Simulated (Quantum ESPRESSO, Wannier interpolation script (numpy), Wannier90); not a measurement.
# MnHg: anisotropy of the anomalous Hall effect, part 2 of 2

Aim: see how the Hall vector of MnHg follows the direction of the moments.

Quantum ESPRESSO and Wannier90; PBE, plane waves, spinors with spin–orbit coupling; Wannier interpolation.

So far. Step 2 (Self-consistent run, Quantum ESPRESSO): The run ends ferromagnetic, in the typed pattern. Step 7 (The state with spin–orbit coupling, Quantum ESPRESSO): The run ends ferromagnetic, in the typed pattern.

### Step 8. Wannier90

Level of this step: PBE plane-wave DFT on spinors with spin-orbit coupling, PseudoDojo norm-conserving fully relativistic potentials; Wannier functions (Wannier90).

Wannier90 is run for this member, with no localisation steps.

Input file w.win:

```
num_wann = 36
num_bands = 74
exclude_bands = 1-16
dis_win_max = 51.23
dis_froz_max = 19.37
dis_num_iter = 40
dis_conv_tol = 1e-7
dis_mix_ratio = 0.8
num_iter = 0
conv_tol = 1e-6
conv_window = 4
num_print_cycles = 50
guiding_centres = true
spinors = true
spn_formatted = true
write_u_matrices = true
begin projections
f=0.500000,0.500000,0.500000:s;p;d
f=0.000000,0.000000,0.000000:s;p;d
end projections
begin unit_cell_cart
ang
 3.31500000 0.00000000 0.00000000
 0.00000000 3.31500000 0.00000000
 0.00000000 0.00000000 3.31500000
end unit_cell_cart
begin atoms_frac
Mn 0.50000000 0.50000000 0.50000000
Hg 0.00000000 0.00000000 0.00000000
end atoms_frac
mp_grid = 4 4 4
begin kpoints
 0.0000000000 0.0000000000 0.0000000000
 0.0000000000 0.0000000000 0.2500000000
 0.0000000000 0.0000000000 0.5000000000
 ... (the rest of the uniform mesh)
end kpoints
```

The run is started by

```sh
$ OMP_NUM_THREADS=1 mpirun -n 4 wannier90.x w > wannier90.out
```

Output:

```text
[excerpt: banners, tables of k-points and intermediate centres left out]
                                    SYSTEM
                                    ------
                              Lattice Vectors (Ang)
                    a_1     3.315000   0.000000   0.000000
                    a_2     0.000000   3.315000   0.000000
                    a_3     0.000000   0.000000   3.315000
                   Unit Cell Volume:      36.42928  (Ang^3)
                        Reciprocal-Space Vectors (Ang^-1)
                    b_1     1.895380   0.000000   0.000000
[...]
 All done: wannier90 exiting
```

Wannier90's subspace iteration was stopped at its cap, which is common practice; the check of the interpolation is the first test of the model.

Numbers from this step:

| Quantity | Value |
| --- | --- |
| gauge-invariant spread | 25.93 Å² |
| diagonal spread | 3.85e-4 Å² |
| off-diagonal spread | 19.06 Å² |
| total spread | 44.99 Å² |

Interpolated by postw90 (geninterp) along a path through the zone, the model misses the run's bands near the Fermi energy by 16 meV r.m.s. (92 meV at most).

### Step 9. Berry-phase sums

The same sums are made on Wannier90's model.

Input file berry.in:

```
seed = w
model = wannier90
reduce_mesh = true
fermi_energy = 16.37160
temperature = 300
threads = 4
electrons = 19
moments = 2.297 2.297 2.297  -0.008 -0.008 -0.008
meshes = 28 28 28  64 64 64  96 96 96
outer_window = 6.43 51.23
frozen_window = 6.43 19.37
broadening = 0.1
plane = -0.5 -0.0 -0.5  1 0 0  0 0 1
plane_points = 61
node_window = 0.2
node_mesh = 14
```

The run is started by

```sh
$ python berry.py berry.in
```

Output:

```text
Wannier interpolation of Berry-phase quantities

 bands 74, functions 36, k-points 64 (4 4 4), neighbours 6
 states in the outer window: 64 to 73; frozen: 22 to 26
 subspace: Omega_I = 25.9317 A^2 [...]; least singular value of the projections 2.39e-01; [...]; share on the trial orbitals 0.9888
 total spread 44.9930 A^2
   n      centre (A)                     spread (A^2)
   1    1.6575    1.6575    1.6575     2.0300
   2    1.6575    1.6575    1.6575     2.0055
   3    1.6575    1.6575    1.6575     1.9974
   4    1.6575    1.6575    1.6575     2.0472
   5    1.6575    1.6575    1.6575     1.9974
   6    1.6575    1.6575    1.6575     2.0471
[...]
sums are averaged over 12 operations of the point group (6 with time reversal)
 Fermi level of the model for 19 electrons at 300 K: 16.3041 eV (-68 meV from the typed one)
 model ready after 12 s

 anomalous Hall conductivity at the Fermi level (S/cm)
   mesh            T = 0: yz          zx          xy    |  T: yz          zx          xy       seconds   points summed
   28   28   28        -84.5       -84.5       -84.5  |       -88.8       -88.8       -88.8      16.5     21952
   64   64   64       -101.0      -101.0      -101.0  |      -101.3      -101.3      -101.3      20.1     26688
   96   96   96        -92.1       -92.1       -92.1  |       -99.2       -99.2       -99.2      68.6     84032
 mesh 28 28 28: spin Hall z:xy x:yz y:zx     -25.1     -25.1     -25.1; orbital     728.9     728.9     728.9; Nernst  -0.060  -0.060  -0.060
 mesh 64 64 64: spin Hall z:xy x:yz y:zx     -25.0     -25.0     -25.0; orbital     728.6     728.6     728.6; Nernst  -0.101  -0.101  -0.101
 mesh 96 96 96: spin Hall z:xy x:yz y:zx     -24.9     -24.9     -24.9; orbital     728.3     728.3     728.3; Nernst  -0.096  -0.096  -0.096
 largest part removed by the averaging on the shifted mesh 28 28 28 (noise of model and mesh): ahc 14, shc 18, ohc 16

 at the Fermi level, T = 300 K: states below 19.000, density of states 1.193 /eV a cell
 anomalous Nernst conductivity yz zx xy (A/(m K)):    -0.096    -0.096    -0.096
 plasma energies xx yy zz (eV):    5.776    5.776    5.776
 spin moment of the model (muB):    2.327    2.327    2.327
 orbital moment about the atoms (muB):   0.0140   0.0140   0.0140
 spin Hall conductivity ((hbar/e) S/cm); rows current, columns field
   x         0.0       64.2      -64.2
           -44.6      -46.9      -24.9
            44.6       24.9       46.9
   y        46.9       44.6       24.9
           -64.2        0.0       64.2
           -24.9      -44.6      -46.9
   z       -46.9      -24.9      -44.6
            24.9       46.9       44.6
            64.2      -64.2        0.0
 orbital (atom-centred) Hall conductivity ((hbar/e) S/cm); rows current, columns field
   x         0.0       30.9      -30.9
           -10.7      -13.9      728.3
            10.7     -728.3       13.9
   y        13.9       10.7     -728.3
           -30.9        0.0       30.9
           728.3      -10.7      -13.9
   z       -13.9      728.3      -10.7
          -728.3       13.9       10.7
            30.9      -30.9        0.0
[...]
curvature map on 61 x 61 points: largest |Omega| x y z (A^2)       59.9       11.2       59.9

 touching points of neighbouring bands within 0.2 eV: 6 found (3 s; the search isn't exhaustive)
    k (fractional)              lower band  E-EF (eV)  Chern number
   0.0097  -0.2638   0.0097       19       0.193       -1
   0.0097   0.0097  -0.2638       19       0.193       -1
  -0.2638   0.0097   0.0097       19       0.193       -1
   0.2638  -0.0097  -0.0097       19       0.193       +1
  -0.0097   0.2638  -0.0097       19       0.193       +1
  -0.0097  -0.0097   0.2638       19       0.193       +1

 done after 126 s
```

Run time: 2.1 min. Hardware: 4 threads; peak memory 0.36 GiB; 7.8 min of CPU time.

Counting electrons on the dense mesh moves the Fermi energy by -68 meV from the typed one; the mesh and smearing of the self-consistent run and the miss of the model all enter. All sums of the script use the moved value.

The model follows the run's bands within 1.5 eV of the Fermi energy to 16 meV r.m.s. and 92 meV at worst, inside the 50 and 400 meV that were set as limits.

On the meshes from coarse to fine the Hall conductivity along the spin axis at 300 K reads -154, -175 and -172 S/cm. The last step changes it by about 2 %.

T = 300 K, mesh [96, 96, 96]. Table of anomalous Hall conductivity, yz = zx = xy by shift of the Fermi energy, zero at the neutral filling:

| shift of the Fermi energy (eV) | anomalous Hall conductivity, yz = zx = xy (S/cm) |
| --- | --- |
| -1.50 | 152 |
| -1.40 | 108 |
| -1.30 | 62.8 |
| -1.20 | -1.6 |
| -1.10 | -106 |
| -1.00 | -190 |
| -0.90 | -263 |
| -0.80 | -370 |
| -0.65 | -273 |
| -0.55 | -237 |
| -0.45 | -241 |
| -0.35 | -214 |
| -0.25 | -166 |
| -0.15 | -131 |
| -0.05 | -107 |
| 0.00 | -99.2 |
| 0.05 | -94.5 |
| 0.15 | -111 |
| 0.25 | -148 |
| 0.35 | -118 |
| 0.45 | -222 |
| 0.55 | -265 |
| 0.65 | -156 |
| 0.80 | 155 |
| 0.90 | 185 |
| 1.00 | 19.5 |
| 1.10 | 5.1 |
| 1.20 | -122 |
| 1.30 | -179 |
| 1.40 | 159 |
| 1.50 | 175 |

### Step 10. What came out

```json
{
 "comparison": "none obtained"
}
```

**Reading.** Fewer than two runs gave values that stand (spin along (0.00, 0.00, 1.00): the model could not be checked on a path), so the series gives no comparison.

[Logs and program files are shortened in this print: banners, set-up blocks, solver, clock and traceback lines can be left out without a mark of their own.]

[Logs are printed without paths, hosts, clocks, repeated set-up lines and the standing remarks that a program may print on its own settings, such as how far it seeks lower states.]

[Hosts, paths, dates, database ids (printed as entryN), source tags and the programs' standing remarks are cut or masked in the printed files.]

[Where a cell is said to come from a database of computed structures, the database is the Materials Project.]

[Lattice constants of own cells that a recipe calls measured were typed without a cited source.]

[This study's Quantum ESPRESSO runs used version 7.5.]
